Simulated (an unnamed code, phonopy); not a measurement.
Entries from a set of simulations; values are calculated unless marked as measured.

**Al (Aluminum, Fm-3m): phonons against volume**

It takes space group Fm-3m (No. 225, cubic). Conventional cell: a = 3.982 Å, b = 3.982 Å, c = 3.982 Å, α = 90.00°, β = 90.00°, γ = 90.00°. Nearest to Al lie 12 Al at 2.82 Å.

| Item | Value |
| --- | --- |
| method | DFT LDA, scalar-relativistic, plane waves, PAW; PAW set soft_1 |
| program | unnamed code and phonopy 4.10.0 |
| settings of one run | cutoff 420 eV, 20×20×20 k-mesh, Methfessel-Paxton occupations, smearing width 0.2 eV, search for lower states off, 4×4×4 q-mesh, PAW set soft 1 |
| cost | 14 runs, 2.8 min in all on 8 threads of Arm Neoverse V1, shared host (the runs of this entry) |
| notes | The program’s warnings: eigensolver not converged. The fit leaves out the electrons’ free energy, which adds to C_P and to the expansion of a metal at high temperature. |
| volume expansion coefficient at 300 K | 70.24 1e-6/K |
| isothermal bulk modulus at 300 K | 73.4 GPa |
| C_P at 300 K | 24.00 J/mol-atom/K |
| Grüneisen parameter at 300 K | 2.188 |
| mean mode Grüneisen parameter at 300 K | 2.12 |

Near room temperature Aluminum expands by 70.2 × 10⁻⁶/K in volume by LDA, with C_P = 24.0 J/(mol K) per mole of atoms and B_T = 73.4 GPa. The table stops at 500 K because beyond it the fitted volume comes within 1 % of the largest computed cell, where the fit loses its support.

[Hosts, paths, dates, database ids (printed as entryN), source tags and the programs' standing remarks are cut or masked in the printed files.]

[A step with changed settings may run another functional than the one named; its input shows which.]
